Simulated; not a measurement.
# Li+ PF6- in ethylene carbonate at 350 K (86 atoms) in motion

Aim: follow Li+ PF6- in ethylene carbonate at 350 K (86 atoms) for a short time with forces from DFT, then look at structure and electrons in the last frame.

Main program and level: unnamed code; Kohn-Sham DFT, PBE+D3(BJ), PAW (set soft_2), plane waves.

Most raw output is cut from this account.

## Step 1: The structure

The cell holds 86 atoms: 21 O, 21 C, 28 H, 2 P, 12 F and 2 Li. Cell: a = 9.959 Å, b = 9.959 Å, c = 9.959 Å, α = 90.0°, β = 90.0°, γ = 90.0°. 7 ethylene carbonate, 2 Li+, 2 PF6- placed at random, at 1.55 g/cm³; overlaps pushed apart, then 10 ps at 550 K with stiff harmonic cages for PF6 and BF4 with UFF radii; Joung-Cheatham ions (J. Phys. Chem. B 112, 9020 (2008)); MMFF94 bonds, angles, torsions, charges and radii (Halgren, J. Comput. Chem. 17, 490 (1996)) in harmonic and 12-6 forms; charges of ions scaled by 0.8. Snapshot after 30 ps at 350 K and fixed volume.

Limits known from the start: The network of contacts between molecules at the start is that of the classical potential that made the cell, and needn't be the one that DFT or experiment would give. The density was typed from a rule of thumb and may lie off the real one at this temperature. Sampling is at Γ alone, for a cell whose shortest periodic width is 10 Å.

## Step 2: Dynamics at 350 K

A Langevin thermostat couples each atom to a heat bath, at the price of damped dynamics. The time step is 0.5 fs, short enough for the stretching of bonds to hydrogen.

Contents of input.yaml:

```yaml
crystal:
  lattice:
    - [9.95911, 0.0, 0.0]
    - [0.0, 9.95911, 0.0]
    - [0.0, 0.0, 9.95911]
  atoms:
    - { symbol: O, position: [0.68406, 0.01415, 0.40599] }
    - { symbol: C, position: [0.61378, 0.94462, 0.48089] }
    - { symbol: O, position: [0.64779, 0.83659, 0.56373] }
    - { symbol: C, position: [0.52818, 0.78693, 0.62741] }
    - { symbol: C, position: [0.45064, 0.91652, 0.62171] }
    - { symbol: O, position: [0.4787, 0.96578, 0.49272] }
    - { symbol: H, position: [0.48745, 0.71141, 0.56098] }
    - { symbol: H, position: [0.54148, 0.74668, 0.72215] }
[... 74 atom lines left out ...]
    - { symbol: F, position: [0.50834, 0.21796, 0.67364] }
    - { symbol: F, position: [0.45714, 0.42992, 0.60738] }
    - { symbol: Li, position: [0.69925, 0.19256, 0.32001] }
    - { symbol: Li, position: [0.3113, 0.46993, 0.47087] }
kpoints:
  mp_grid: { grid: [1, 1, 1] }
hamiltonian:
  xc: pbe
  dispersion: d3bj
scf:
  occupations: { method: fixed }
output:
  forces: true
md:
  timestep: 0.5
  n_steps: 400
  ensemble: nvt_langevin
  temperature: 350
  initial_velocities: maxwell_boltzmann
  seed: 328
```

Launch:

```console
> dft run input.yaml --threads 4 --pin off --max-ram 8192MiB --backend cpu --events-out ev --progress --plain --runs-dir out
```

Wall time 19 min (4 threads of Intel Xeon Platinum 8488C (Sapphire Rapids), shared host); peak memory 1.1 GiB.

The program notes that it switched symmetry off.

Rows from the run:

```tsv
time (fs)	T (K)	potential (meV/atom)
0.0	346	0.0
13.5	422	-11.0
26.5	366	-4.7
40.0	419	-16.4
53.5	367	-15.7
66.5	356	-13.2
80.0	387	-18.3
93.5	334	-16.0
106.5	399	-19.4
120.0	328	-11.9
133.5	379	-16.2
146.5	399	-20.9
160.0	372	-24.7
173.5	353	-22.7
186.5	334	-21.0
200.0	368	-24.2
```

Mean square displacement from the first frame to the last: O 0.33 Å², C 0.25 Å², H 0.60 Å², P 0.077 Å², F 0.30 Å², Li 0.84 Å².

Table of mean square displacement by time lag:

```tsv
time lag (fs)	C (Å²)	F (Å²)	H (Å²)	Li (Å²)	O (Å²)	P (Å²)
0.5	1.9e-5	1.7e-5	2.2e-4	2.5e-5	1.5e-5	8.3e-6
8.5	0.00441	0.00464	0.0342	0.00679	0.00390	0.00205
12.5	0.00794	0.00948	0.0516	0.0142	0.00762	0.00388
21.0	0.0148	0.0225	0.0611	0.0360	0.0170	0.00770
29.5	0.0211	0.0354	0.0812	0.0622	0.0272	0.0104
37.5	0.0283	0.0456	0.117	0.0858	0.0381	0.0125
41.5	0.0327	0.0500	0.128	0.0958	0.0443	0.0139
50.0	0.0439	0.0595	0.158	0.112	0.0592	0.0180
58.5	0.0573	0.0703	0.207	0.121	0.0753	0.0235
62.5	0.0642	0.0759	0.229	0.124	0.0832	0.0261
70.5	0.0779	0.0880	0.262	0.130	0.0994	0.0310
79.0	0.0915	0.102	0.299	0.135	0.118	0.0361
87.5	0.104	0.118	0.338	0.144	0.137	0.0422
91.5	0.110	0.125	0.354	0.151	0.145	0.0455
100.0	0.123	0.143	0.384	0.172	0.164	0.0530
```

The drift taken off is the plain mean over atoms, not the centre of mass, so with hydrogen in the cell the heavy atoms' values at short lags are too large.

Over the second half of 200 fs the temperature averages 370 K with swings of 26 K r.m.s. From first frame to last Li has the largest mean square displacement, 0.84 Å² at the end; the farthest move is 1.22 Å. The run spans 0.20 ps, too short for its means to be equilibrium values.

## Step 3: Distances and neighbours late in the run

The g(r) is a mean over the second half.

Density 1.55 g/cm³, 11.49 Å³ an atom.

Mean of 14 frames. g(r), total and by pair (bins of 0.2 Å):

```tsv
r (Å)	total	H-H	H-C	H-O	H-F	H-Li	H-P
1.00	1.35	0.00	8.50	0.00	0.00	0.00	0.00
1.20	1.65	0.00	7.06	0.00	0.00	0.00	0.00
1.40	1.50	0.00	0.00	0.00	0.00	0.00	0.00
1.60	0.79	0.36	0.00	0.00	0.00	0.00	0.00
1.80	0.47	3.86	0.00	0.00	0.00	0.00	0.00
2.00	0.70	0.52	0.31	2.89	0.31	0.00	0.00
2.20	1.81	0.66	3.17	1.68	0.70	0.00	0.00
2.40	0.96	1.51	0.38	0.15	0.93	0.00	0.00
2.60	0.39	0.79	0.16	0.48	1.77	0.00	0.00
2.80	0.61	0.97	0.88	0.95	1.00	0.39	0.00
3.00	0.84	1.44	1.15	1.18	0.98	0.39	0.27
3.20	0.97	1.29	0.96	1.33	1.14	1.02	1.41
3.40	0.85	0.83	0.64	0.84	0.80	0.27	2.09
3.60	0.90	0.65	0.86	0.81	0.80	0.20	2.33
3.80	0.88	0.68	0.84	0.81	0.88	0.34	1.71
4.00	0.98	0.95	0.89	1.03	1.06	0.75	1.97
4.20	1.08	0.80	0.99	1.23	1.42	1.11	1.28
4.40	1.00	0.80	0.98	0.90	1.36	0.65	0.88
4.60	0.98	0.97	0.90	0.90	1.41	0.45	0.81
4.80	1.07	1.03	0.92	1.10	1.33	1.08	1.48
```

## Step 4: Single point at the last frame

The last frame is solved again with fuller output, to read the electronic structure of a thermally displaced geometry.

Contents of input.yaml:

```yaml
crystal:
  lattice:
    - [9.95911, 0.0, 0.0]
    - [0.0, 9.95911, 0.0]
    - [0.0, 0.0, 9.95911]
  atoms:
    - { symbol: O, position: [0.63735, 0.03347, 0.38949] }
    - { symbol: C, position: [0.58641, 0.96663, 0.47347] }
    - { symbol: O, position: [0.65246, 0.8823, 0.55834] }
    - { symbol: C, position: [0.55093, 0.80715, 0.63474] }
    [... 76 atom lines left out ...]
    - { symbol: F, position: [0.74146, 0.25812, 0.63052] }
    - { symbol: F, position: [0.66035, 0.41817, 0.76851] }
    - { symbol: F, position: [0.5487, 0.21204, 0.73463] }
    - { symbol: F, position: [0.45195, 0.40178, 0.6724] }
    - { symbol: Li, position: [0.60883, 0.1922, 0.27575] }
    - { symbol: Li, position: [0.30479, 0.39833, 0.53536] }
kpoints:
  mp_grid: { grid: [1, 1, 1] }
hamiltonian:
  xc: pbe
  dispersion: d3bj
scf:
  occupations: { method: fixed }
output:
  forces: true
  stress: true
  populations: intrinsic
  dos:
    method: { smearing: { sigma: 0.1 } }
    de: 0.1
    projected: { site_lists: { C: [C], F: [F], H: [H], Li: [Li], O: [O] } }
  eigenvalues: true
  write_density: true
  write_potential: true
  volumetric_format: npy
  elf: true
```

Run time: 10 s. Hardware: 4 threads; peak memory 1.2 GiB.

The program notes that the exchange-correlation potential is rough where the density is thin.

The run gave:

```yaml
free_energy: -29253.9258 eV
free_energy_per_atom: -340.1619 eV/atom
scf_cycles: 10
pressure: 1.023 GPa
r_m_s_force_component: 0.8719 eV/Å
longest_force: 3.368 eV/Å
fermi_energy: -0.7573 eV
spacing_of_highest_filled_and_lowest_empty_level: 5.609 eV
```

Length of the force by element:

```tsv
element	coordination	atoms	mean length of the force (eV/Å)	spread	least	most
C	all	21	1.95	0.814	0.787	3.37
F	all	12	1.22	0.578	0.507	2.58
H	all	28	0.988	0.402	0.369	2.21
Li	all	2	0.425	0.295	0.130	0.721
O	all	21	1.30	0.576	0.353	2.49
P	all	2	1.59	0.416	1.18	2.01
```

Intrinsic-atomic-orbital charges by element:

```tsv
element	coordination	atoms	mean charge (e)	spread	least	most
C	all	21	0.131	0.386	-0.167	0.684
F	all	12	-0.550	0.0119	-0.573	-0.530
H	all	28	0.201	0.0131	0.163	0.232
Li	all	2	0.763	0.0031	0.760	0.766
O	all	21	-0.387	0.081	-0.551	-0.301
P	all	2	2.41	0.012	2.40	2.42
```

States in the cell by windows of 1 eV, zero at the Fermi level; the larger projections on atomic orbitals stand beside the total:

```tsv
from (eV)	to (eV)	total	O p	F p	C p	H s	C s
-18	-14	0.0	0.0	0.0	0.0	0.0	0.0
-14	-13	2.6	0.4	0.0	0.2	0.4	1.3
-13	-12	11.4	2.0	0.0	0.7	2.0	5.9
-12	-11	0.0	0.0	0.0	0.0	0.0	0.0
-11	-10	9.6	3.5	0.0	2.2	1.3	2.3
-10	-9	8.6	1.6	2.4	1.0	0.7	1.2
-9	-8	11.2	4.7	0.0	3.0	0.2	1.1
-8	-7	4.3	1.7	0.1	1.4	0.2	0.3
-7	-6	35.2	8.7	9.0	9.3	3.0	0.6
-6	-5	19.2	6.8	0.5	6.2	2.9	1.1
-5	-4	35.5	10.1	13.1	7.8	2.5	0.1
-4	-3	26.6	8.2	6.3	8.0	3.0	0.1
-3	-2	48.0	14.6	22.4	7.3	1.6	0.3
-2	-1	23.8	9.7	11.9	1.2	0.6	0.0
-1	0	31.6	23.7	0.9	3.3	3.1	0.0
0	1	0.5	0.5	0.0	0.0	0.0	0.0
1	5	0.0	0.0	0.0	0.0	0.0	0.0
```

With fixed occupations the program's Fermi level is the highest filled level; weight inside the gap is the broadening of levels at its edges.

Between -26 and -18 eV lie 66 more states.

Not all projections were asked for or kept, so they needn't add up to the total.

The levels nearest the highest filled one (over half full), pooled over k-points and spins:

```tsv
level less the highest filled one (eV)	occupation
-0.436	2
-0.398	2
-0.371	2
-0.269	2
-0.0868	2
0	2
5.61	0
5.72	0
5.86	0
5.97	0
6.07	0
6.12	0
```

Electrostatic potential energy in the ac plane at fractional y = 0.192, with atoms of O and C and H and F and Li within 0.2 Å of it. With pseudopotentials it is smooth inside the atoms' cores, unlike the true potential.

Ten even steps from '0' (-40 eV) to '9' (7 eV), each cell a mean:
```
9999999888876789999875440027
7889998889998999999988886323
4258999999999999999999987100
5569999999999999999999997200
8999999999999987899999998756
9999999999999930279999999999
9999999999999920169999999999
9999999999999974689999999999
9998999999999999999977999999
9865689999999999999988999999
8500279999999965799999999999
8400179999999943699999999999
7312589999999987999999999999
3003899999999999999999999998
3004999999999999999999999998
7558999999999998767999999999
9999999999999987324899999999
9999999999999986314899999999
9999999999987788657899999999
9999999999863488889999999999
9999999999875589998779999999
9999999999875689998557899999
9999999998730179999776663369
9999999998730178999863220018
```
Columns run along a (10.0 Å; values clipped at the 3rd and 97th percentile), rows up along c (10.0 Å). Atoms in or near the plane, at fractional coordinates: O at (0.89, 0.00), C at (0.95, 0.87), H at (0.05, 0.88), C at (0.11, 0.53), O at (0.06, 0.41), F at (0.55, 0.73), Li at (0.61, 0.28).

ELF in the ac plane at fractional y = 0.192, with atoms of O and C and H and F and Li within 0.2 Å of it. It is the smooth field of the valence electrons, not physical close to the nuclei.

Ten even steps from '0' (0.01 × 1e-1) to '9' (9.95 × 1e-1), each cell a mean:
```
1220038863455567300245676674
7994049983112233100133225765
9997027983000000000122003414
9998103541000023210011015634
5773000000001477751000014654
1100000000014787872000001221
0000121000014787772023100000
0012343200002477640367410000
0123454200000012101578620000
2455553200001233201577630000
3533653100013688630145410000
4631452100014788750001000001
6787531000002567630000000003
7557520000000133200000000015
7568620000000000000000000014
5677510000000000110000000002
1233100000001101795001000000
0000000011135631896000000000
0000000011478871131111000000
0000000001578873014665200000
0000000000357641037887300221
1000000000245420037776213675
3000000002455553015675347887
1000002333576676202565675576
```
Columns run along a (10.0 Å), rows up along c (10.0 Å). Atoms in or near the plane, at fractional coordinates: O at (0.89, 0.00), C at (0.95, 0.87), H at (0.05, 0.88), C at (0.11, 0.53), O at (0.06, 0.41), F at (0.55, 0.73), Li at (0.61, 0.28).

Mean intrinsic-atomic-orbital charges: C +0.13, F -0.55, H +0.20, Li +0.76, O -0.39, P +2.41 e. The largest share in the top eV of filled states is O p (76 % of the projected weight), and in the lowest eV of empty states C p (51 % of the projected weight).

Local excerpt of 8 atoms (numbers count through the whole input) about P71, one of the 2 P atoms; x, y, z are measured from there.

```tsv
atom	x	y	z	distance (Å)	intrinsic-atomic-orbital charge (e)	Fx	Fy	Fz (eV/Å)
P71	0.00	0.00	0.00	0.00	2.40	0.94	1.44	-1.04
F75	0.55	-1.48	0.20	1.59	-0.54	-0.84	-1.40	-0.46
F77	-0.16	0.11	1.60	1.61	-0.55	-0.08	-0.38	0.57
F73	1.57	0.44	-0.04	1.63	-0.56	0.48	0.86	0.77
F72	-0.44	1.57	-0.01	1.63	-0.56	-0.01	0.57	-0.55
F74	0.13	-0.03	-1.64	1.65	-0.56	-0.35	-0.33	-0.14
F76	-1.58	-0.39	-0.23	1.65	-0.54	0.03	-0.41	0.69
H48	-1.93	-2.37	0.30	3.07	0.19	-0.33	-0.29	0.93
```

## Step 5: A changed input

A doubtful change is made on purpose, to see how the program answers.

input.yaml, the sections that differ from step 4:

```yaml
scf:
  occupations: { method: methfessel_paxton, width: 2.0 }
  max_iter: 80
output:
  forces: true
# crystal, kpoints, hamiltonian: as in step 4
```

Wall time 19 s (4 threads); peak memory 1.3 GiB.

The SCF closed, but on a changed input, so its numbers are not taken as the system's.

The fault in the input: a smearing of electronvolts (scf.occupations = {"method": "methfessel_paxton", "width": 2.0}). The fix is to set scf.occupations back to {"method": "fixed"}.

How far it lies from the reference, the single point at the last frame:

```
r.m.s. difference of force components : 133.5 meV/Å
longest difference of force vectors   : 734.3 meV/Å
force difference over r.m.s. force    : 15.31 %
gap difference                        : -0.6837 eV
```

## Step 6: Other settings

This functional strengthens the gradient correction of exchange, which tends to weaken binding against PBE. Changed here: basis.ecutwfc = "44.1 Ry", crystal.symmetry.detect = false and hamiltonian.xc = "revpbe".

This step: Kohn-Sham DFT, revPBE+D3(BJ), PAW (set soft_2), plane waves.

Contents of input.yaml:

```yaml
crystal:
  lattice:
    - [9.95911, 0.0, 0.0]
    - [0.0, 9.95911, 0.0]
    - [0.0, 0.0, 9.95911]
  atoms:
    [... the 86 atom lines of step 4 ...]
  symmetry: { detect: false }
kpoints:
  mp_grid: { grid: [1, 1, 1] }
hamiltonian:
  xc: revpbe
  dispersion: d3bj
scf:
  occupations: { method: fixed }
output:
  forces: true
  stress: true
  populations: intrinsic
  dos:
    method: { smearing: { sigma: 0.15 } }
    de: 0.1
    projected: { site_lists: { C: [C], F: [F], H: [H], Li: [Li], O: [O] } }
  eigenvalues: true
basis:
  ecutwfc: "44.1 Ry"
```

The job ended after 13 s (4 threads; peak memory 1.7 GiB; 46 s of CPU time).

Geometry and reference: those of the single point at the last frame.

Forces differ from those of the single point at the last frame by 92 meV/Å r.m.s., 11 % of their size; the pressure by +0.95 GPa and the gap by +0.050 eV.

## Step 7: Cost against change

Differences are against the single point at the last frame (Kohn-Sham DFT, PBE+D3(BJ), PAW (set soft_2), plane waves), whose r.m.s. force component is 0.872 eV/Å. Times are for 4 threads of Intel Xeon Platinum 8488C (Sapphire Rapids), shared host. The reference's time includes ELF and grids, which some other runs skip.

```tsv
run	Δ force, r.m.s. (meV/Å)	share of r.m.s. force (%)	Δ pressure (GPa)	Δ gap (eV)	cycles	time	host memory (GiB)
reference	-	-	-	-	10	10 s	1.2
basis.ecutwfc = "44.1 Ry", crystal.symmetry.detect = false and hamiltonian.xc = "revpbe"	92.4	10.6	0.947	0.0499	10	13 s	1.7
```

## Step 8: Outcome

```json
{"mean temperature, second half": "369.6 K", "temperature swing, second half": "26.28 K", "free energy per atom": "-340.1619 eV/atom", "pressure": "1.023 GPa", "r.m.s. force component": "0.8719 eV/Å", "gap (highest filled to lowest empty level)": "5.609 eV", "wall time of the 4 DFT runs": "20 min"}
```

Over the second half of 200 fs the temperature averages 370 K with swings of 26 K r.m.s. The run spans 0.20 ps, too short for its means to be equilibrium values. Between filled and empty levels lie 5.61 eV (at Γ alone); a semilocal functional tends to put such gaps too low. In a disordered cell it changes from sample to sample and from frame to frame.

Caveats: The pressure of a single frame lacks the kinetic term, about 0.44 GPa here.

[Logs are printed without paths, hosts, clocks, repeated set-up lines and the standing remarks that a program may print on its own settings, such as how far it seeks lower states.]

[Hosts, paths, dates, database ids (printed as entryN), source tags and the programs' standing remarks are cut or masked in the printed files.]

[The MMFF94 radii named for the starting cell were scaled by 0.96; in molecules described by MMFF94, hydrogen bound to N, O or S took a small fixed 12-6 site in their place.]
